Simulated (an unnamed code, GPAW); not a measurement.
# Energy-loss spectra of MgSe (model structure) at finite momentum

What would EELS show for MgSe (model structure) at finite q? The structure is a model built here, which may or may not match a known phase. The cell is first relaxed with the unnamed code.

Main program and level: GPAW 26.7.0; DFT, PBE, plane-wave PAW (GPAW data sets), scalar-relativistic, RPA, finite momentum transfer.

### 1. The starting structure

The cell holds 4 atoms: 2 Se and 2 Mg. Its edges and angles: a = 4.398 Å, b = 4.398 Å, c = 30.203 Å, α = 90.0°, β = 90.0°, γ = 90.0°. All Zn replaced by Mg in a single layer of ZnSe. Vacuum lies along c. The height across the vacuum is the one that the program set for its solve, not the one typed.

### 2. Relaxation

Spectra hang on bond lengths, so the cell is first brought to its minimum.

This step: DFT, PBE, plane-wave PAW, default files, scalar-relativistic, relaxation (unnamed code).

input.yaml reads:

```yaml
crystal:
  lattice:
    - [4.39795698, 0.0, 0.0]
    - [0.0, 4.39795698, 0.0]
    - [0.0, 0.0, 18.9900116]
  atoms:
    - { symbol: Se, position: [0.0, 0.0, 0.41571124] }
    - { symbol: Se, position: [0.5, 0.5, 0.58428876] }
    - { symbol: Mg, position: [0.0, 0.5, 0.5] }
    - { symbol: Mg, position: [0.5, 0.0, 0.5] }
  periodic: [true, true, false]
kpoints:
  mp_grid: { grid: [5, 5, 1] }
scf:
  occupations: { method: fermi_dirac, width: 0.05 }
hamiltonian:
  xc: pbe
output:
  forces: true
  stress: true
  write_density: true
  write_potential: true
  elf: true
  volumetric_format: npy
relax:
  f_tol: 0.02
  max_steps: 50
  cell: {}
```

Started as:

```bash
$ dft run input.yaml --threads 1 --pin off --max-ram 4096MiB --backend cpu --events-out ev --progress --plain --runs-dir out
```

Numbers of over 12 decimals in the logs are rounded to 6 here.

The log of the run:

```text
[...]
F+E_penalty+E_count = -14790.23385343 eV   max|allowed force component| = 1.451e-2 eV/Å   (the final SCF, on the basis selected at the relaxed cell)
  cell:  # Å, volume = 617.4099 Å³
    - [4.521315, 0, 0.0]
    - [0, 4.521315, 0.0]
    - [0.0, 0.0, 30.202578]
  atoms:
    - { symbol: Se, position: [0, 0, 0.270473] }
    - { symbol: Se, position: [0.5, 0.5, 0.358282] }
    - { symbol: Mg, position: [0, 0.5, 0.314377] }
    - { symbol: Mg, position: [0.5, 0, 0.314377] }
[key lines of the parts left out:]
SCF converged after 7 iterations
Free energy (F): -14790.233853 eV
Fermi energy:    -4.830766 eV
P = ½ c Tr σ = 0.0233 N/m
```

Elapsed: 33 s, on 1 thread of Arm Neoverse V2, shared host; peak memory 0.71 GiB.

With the open boundary the program solves in a cell lengthened to 30.2 Å along the normal; volumes below are of that cell.

The steps of the relaxation:

| step | energy less that of the first step (eV) | largest force component (eV/Å) | volume (Å³) |
| --- | --- | --- | --- |
| 1 | 0.0000 | 1.2450 | 584.18 |
| 2 | -0.2640 | 0.0955 | 585.48 |
| 3 | -0.2869 | 0.0310 | 598.90 |
| 4 | -0.2987 | 0.0145 | 617.41 |
| 5* | -0.2989 | 0.0145 | 617.41 |

Relaxation steps marked * repeat the geometry before them on a plane-wave basis chosen anew for their cell, so energy and pressure can jump there.

The run keeps the 16 symmetry operations that it works with, so distortions that break them were not tested.

| cell as run | before | after | change |
| --- | --- | --- | --- |
| a (Å) | 4.398 | 4.521 | +2.8 % |
| b (Å) | 4.398 | 4.521 | +2.8 % |

The atoms that moved most (Å, along periodic axes as changes of fractional coordinates times the final cell, across vacuum about the mean position):

| atom | dx | dy | dz | length |
| --- | --- | --- | --- | --- |
| Se1 | 0.000 | 0.000 | 0.275 | 0.275 |
| Se2 | 0.000 | 0.000 | -0.275 | 0.275 |

Final coordinates:

```xyz
4
Lattice="4.5213 0.0000 0.0000 0.0000 4.5213 0.0000 0.0000 0.0000 30.2026" Properties=species:S:1:pos:R:3
Se    0.0000    0.0000    8.1690
Se    2.2607    2.2607   10.8210
Mg    0.0000    2.2607    9.4950
Mg    2.2607    0.0000    9.4950
```

The relaxation ends with a largest force component of 0.015 eV/Å.

### 3. Ground state

The self-consistent density comes first; it also tells whether there is a gap, which decides the occupations and the need for a Drude term.

This step: DFT, PBE, plane-wave PAW (GPAW data sets), scalar-relativistic, ground state (GPAW 26.7.0).

The cell differs from the one that the last finished run ended in (c 30.203 → 18.990 Å).

gs.py reads:

```python
from ase import Atoms
from ase.dft.bandgap import bandgap
from gpaw import GPAW, PW, FermiDirac

atoms = Atoms(['Se', 'Se', 'Mg', 'Mg'],
              cell=[[4.521315177700, 0.000000000000, 0.000000000000],
                    [0.000000000000, 4.521315177700, 0.000000000000],
                    [0.000000000000, 0.000000000000, 18.990011600000]],
              scaled_positions=[[1.000000000000, 0.000000000000, 0.430172151800],
                                [0.500000000000, 0.500000000000, 0.569827848200],
                                [0.000000000000, 0.500000000000, 0.500000000000],
                                [0.500000000000, 1.000000000000, 0.500000000000]],
              pbc=[True, True, False])
atoms.calc = GPAW(mode=PW(400), xc='PBE', kpts={'size': (5, 5, 1), 'gamma': True},
                  occupations=FermiDirac(0.05), maxiter=150, txt='gs.txt')
print('energy (eV)', atoms.get_potential_energy())
print('Fermi level (eV)', atoms.calc.get_fermi_level())
print('valence electrons', atoms.calc.get_number_of_electrons())
print('gap (eV)', bandgap(atoms.calc, output=None)[0])
print('direct gap (eV)', bandgap(atoms.calc, direct=True, output=None)[0])
atoms.calc.write('gs.gpw')
```

Started as:

```bash
$ OMP_NUM_THREADS=1 python gs.py
```

The log of the run:

```text
__  _  _
 | _ |_)|_||  |
 |__||  | ||/\| - 26.7.0

Versions:
  Python: 3.12.14
  ASE:    3.29.0
  Numpy:  2.5.5
  Scipy:  1.18.1
  Libxc:  7.0.0

Input parameters:
  mode=PW(ecut=400.0),
  kpts=MonkhorstPack(size=(5, 5, 1), gamma=True),
  maxiter=150,
  occupations=Occupations(name='fermi-dirac', width=0.05, fixmagmom=False),
  xc=XC(name='PBE')

Diagonalizing LCAO Hamiltonian
Converting LCAO to pw mode
[...]
|         22 |         2.988 |     0.000 |
|         23 |         3.323 |     0.000 |

Gap: 3.356 eV
Transition (v -> c):
  (s=0, k=2, n=15, [0.20, 0.20, 0.00]) -> (s=0, k=0, n=16, [0.00, 0.00, 0.00])
Direct/indirect transitions are different
Direct gap: 3.628 eV
Transition at: (s=0, k=0, n=15, [0.00, 0.00, 0.00])
vacuum-level: 2.318  # V

--- standard output ---
energy (eV) -14.571957
Fermi level (eV) -2.819948
valence electrons 32.0
gap (eV) 3.355818
direct gap (eV) 3.628079
[key lines of the parts left out:]
Converged in 17 steps
Free energy:     -14.571957
dipole moment: (-23.132394, -23.132394, 0.000142)  # |e|*Ang
```

Read-outs, printed or worked out from the files:

* energy: -14.57 eV
* Fermi energy: -2.820 eV
* gap on the k-mesh: 3.356 eV
* direct gap on the mesh: 3.628 eV
* electrons: 32

There is a gap, 3.36 eV on this mesh (points off the mesh can give less).

### 4. Bands for the response

At the fixed density, many empty bands are solved on the mesh of the response, since the spectrum sums over them.

This step: DFT, PBE, plane-wave PAW (GPAW data sets), scalar-relativistic, bands at fixed density (GPAW 26.7.0).

nscf.py reads:

```python
from ase.dft.bandgap import bandgap
from gpaw import GPAW, FermiDirac

calc = GPAW('gs.gpw').fixed_density(kpts={'size': (14, 14, 1), 'gamma': True}, nbands=79, convergence={'bands': 73},
                                    occupations=FermiDirac(0.001), txt='nscf.txt')
print('gap (eV)', bandgap(calc, output=None)[0])
print('direct gap (eV)', bandgap(calc, direct=True, output=None)[0])
print('top band over the Fermi level (eV)', min(calc.get_eigenvalues(kpt=k)[72] for k in range(len(calc.get_ibz_k_points()))) - calc.get_fermi_level())
calc.write('full.gpw', mode='all')
```

Started as:

```bash
$ OMP_NUM_THREADS=1 python nscf.py
```

The log of the run:

```text
Diagonalizing LCAO Hamiltonian
Converting LCAO to pw mode
convergence criteria:
- Maximum integral of absolute [eigenst]ate change: 4e-08 eV^2 / valence electron
maximum number of iterations: 150

SCF iterations
|iter     |      energy | eigst |  dens |
|iter:   1||             | +3.57 |       |
|iter:   2||             | +2.41 |       |
|iter:   3||             | +1.60 |       |
[...]
|iter:  22||             | -7.07 |       |
|iter:  23||             | -7.30 |       |
|iter:  24||             | -7.58c|       |
SCF steps: 24
  __  _  _
 | _ |_)|_||  |
 |__||  | ||/\| - 26.7.0

Versions:
  Python: 3.12.14
  ASE:    3.29.0
  Numpy:  2.5.5
  Scipy:  1.18.1
  Libxc:  7.0.0

Input parameters:
  mode=PW(ecut=400.0),
  convergence={'bands': 73},
  gpts=array([21, 21, 90]),
  kpts=MonkhorstPack(size=(14, 14, 1), gamma=True),
  maxiter=150,
  nbands=79,
  occupations=Occupations(name='fermi-dirac', width=0.001, fixmagmom=False),
  parallel={},
  xc=XC(name='PBE')

--- standard output ---
gap (eV) 3.348659
direct gap (eV) 3.628079
top band over the Fermi level (eV) 17.202075
```

This step gave:

```
gap on the k-mesh : 3.349 eV
```

### 5. Loss at finite momentum

At finite momentum transfer the loss function −Im 1/ε shows plasmons and single-particle transitions.

This step: DFT, PBE, plane-wave PAW (GPAW data sets), scalar-relativistic, RPA, finite momentum transfer (GPAW 26.7.0).

eels.py reads:

```python
import numpy as np
from gpaw.response.df import DielectricFunction

df = DielectricFunction('full.gpw', frequencies={'type': 'nonlinear', 'domega0': 0.03, 'omega2': 8},
                        ecut=80,
                        eta=0.1,
                        nbands=73,
                        truncation='2D',
                        txt='df.txt')
for i, q_c in enumerate([[0.0000000000, 0.0714285714, 0.0000000000], [0.0000000000, 0.2142857143, 0.0000000000], [0.0000000000, 0.3571428571, 0.0000000000], [0.0000000000, 0.5000000000, 0.0000000000]]):
    df.get_eels_spectrum(xc='RPA', q_c=np.array(q_c), filename=f'eels_{i}.csv')
```

Started as:

```bash
$ OMP_NUM_THREADS=1 python eels.py
```

The log of the run:

```text
Using integrator: PointIntegrator
NonLinearFrequencyDescriptor(from 0.000 to 96.040 eV, 537 points)
Nonperiodic BCs:  [False False  True]
Using integrator: PointIntegrator
NonLinearFrequencyDescriptor(from 0.000 to 96.040 eV, 537 points)
Nonperiodic BCs:  [False False  True]

Calculating chi0 body with:
    Ground state adapter containing:
    Number of spins: 1
    Number of kpoints: 196
    Number of irreducible kpoints: 36
    Number of completely occupied states: 16
    Number of partially occupied states: 16

    Linear response parametrization:
    q_c: [0.0, 0.0714285714, 0.0]
    Number of frequency points: 537
    Planewave cutoff: 80.0
    Number of bands: 73
    Number of planewaves: 651
    Broadening (eta): 0.1

Integrating chi0 body.

Symmetries of q_c:
    Direct symmetries (Uq -> q): 2
    Indirect symmetries (TUq -> q): 2
In total 4 allowed symmetries.

112 groups of equivalent kpoints. 42.857143% reduction.

Integral kind: spectral function
```

Read-outs, printed or worked out from the files:

```
centre of weight of the strongest loss peak in the window : 8.952 eV
```

The loss function −Im 1/ε(q,E) has structure finer than the step of the table below, so its rows give means over 1 eV, whole bins alone (the curve runs from 0 to 17.2 eV). Peaks (eV: height): q = 0.10 Å⁻¹ 8.9: 1.94; q = 0.30 Å⁻¹ 10.0: 0.823, 11.1: 0.776; q = 0.50 Å⁻¹ 11.0: 0.480.

The momentum lies along (0.00, 1.00, 0.00); shown as far as the bands summed reach, 17 eV; for a sheet the height is as the program scales it. Loss function −Im 1/ε(q,E) against energy loss; means over each step:

| energy loss (eV) | q = 0.10 Å⁻¹ | q = 0.30 Å⁻¹ | q = 0.50 Å⁻¹ |
| --- | --- | --- | --- |
| 1 | 0.00184 | 8.1e-4 | 5.5e-4 |
| 2 | 0.00446 | 0.00189 | 0.00127 |
| 3 | 0.0119 | 0.00421 | 0.00276 |
| 4 | 0.115 | 0.0387 | 0.0213 |
| 5 | 0.223 | 0.0955 | 0.0718 |
| 6 | 0.566 | 0.152 | 0.0999 |
| 7 | 0.603 | 0.219 | 0.125 |
| 8 | 0.881 | 0.268 | 0.178 |
| 9 | 1.61 | 0.559 | 0.326 |
| 10 | 0.792 | 0.759 | 0.414 |
| 11 | 0.457 | 0.672 | 0.436 |
| 12 | 0.295 | 0.471 | 0.392 |
| 13 | 0.273 | 0.378 | 0.358 |
| 14 | 0.217 | 0.317 | 0.334 |
| 15 | 0.213 | 0.307 | 0.318 |
| 16 | 0.184 | 0.269 | 0.329 |

### 6. What came out

| Item | Value |
| --- | --- |
| centre of weight of the strongest loss peak in the window (loss at finite momentum, q = 0.10 per Å) | 8.95 eV |

In words: At q = 0.10 Å⁻¹ the loss function has distinct maxima near 6.1 eV and 8.9 eV. Heights and fine structure depend on the k-mesh and the broadening typed. The window ends at 17 eV, and stronger loss can lie above it. Excitons are missing, and the PBE gap sets the onset of loss too low as a rule. Besides steps told in other documents, this task had 1 step that the program refused or didn't finish; those not told in a step above aren't shown.

[Machine, clock and banner lines and Python warnings are left out of the logs.]

[Logs are printed without paths, hosts, clocks, repeated set-up lines and the standing remarks that a program may print on its own settings, such as how far it seeks lower states.]

[Hosts, paths, dates, database ids (printed as entryN), source tags and the programs' standing remarks are cut or masked in the printed files.]
